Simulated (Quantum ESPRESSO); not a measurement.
# BaZrO3: electronic free energy of the static lattice less the lowest against volume, fitted and tested on a withheld row

System: BaZrO3, 1 Ba, 1 Zr and 3 O in the cell, space group Pm-3m. From the study “BaZrO3 (Pm-3m): a mode Grüneisen parameter, worked out”.

Method: DFT LDA, scalar-relativistic, plane waves, GBRV ultrasoft pseudopotentials (Quantum ESPRESSO 7.5). Settings shared by all rows: cutoff 55 Ry, 6×6×6 k-mesh, fixed occupations, SCF threshold 1.00e-12 Ry.

Each row is one run; the cell is scaled evenly and the fractional positions agree within 0.0002.

Computed values, one withheld (times on 4 MPI ranks of AMD EPYC 9R14 (Zen 4), shared host):

```
volume (Å³/atom)  electronic free energy of the static lattice less the lowest (meV/atom)  time
          13.473                                                                    31.83  16 s
          13.903                                                                        ?  15 s
          14.333                                                                     0.00  18 s
          14.763                                                                     6.60  17 s
          15.193                                                                    25.17  17 s
```

Q: Fit the rows given and predict the electronic free energy of the static lattice less the lowest at volume = 13.903 Å³/atom.

**Law.** Energy against volume follows the Birch–Murnaghan form, which is a polynomial in the Eulerian strain: second order (which fixes B′ at 4), a parabola in t = (V/14.333)^(−2/3) − 1. In symbols, E = c0 + c1 t + c2 t², with electronic free energy of the static lattice less the lowest in meV/atom.

**Fit.** Least squares on 4 rows gives c0 = 0.04869, c1 = 11.8546 and c2 = 17633.7.

```
volume (Å³/atom)          t  computed     fit  computed − fit
          13.473   0.042114     31.83  31.823           0.007
          14.333          0      0.00   0.049          -0.049
          14.763  -0.019513      6.60   6.532           0.068
          15.193  -0.038102     25.17  25.197          -0.027
```

The slope vanishes at t = -3.36e-4, so the minimum lies at V = 14.333 × (1 + t)^(−3/2) = 14.34 Å³/atom. There B = V d²E/dV² = (4/9)(1 + t)² (d²E/dt²) / V = 175 GPa.

**Prediction.** At volume = 13.903 Å³/atom, t = 0.020514, so the law predicts 7.713 meV/atom. The computed value is 7.60 meV/atom, 0.113 below the prediction. The row lies between fitted rows, so this is an interpolation.

[Host names and launcher messages were left out of these logs when they were recorded.]

[Logs are printed without paths, hosts, clocks, repeated set-up lines and the standing remarks that a program may print on its own settings, such as how far it seeks lower states.]

[Hosts, paths, dates, database ids (printed as entryN), source tags and the programs' standing remarks are cut or masked in the printed files.]
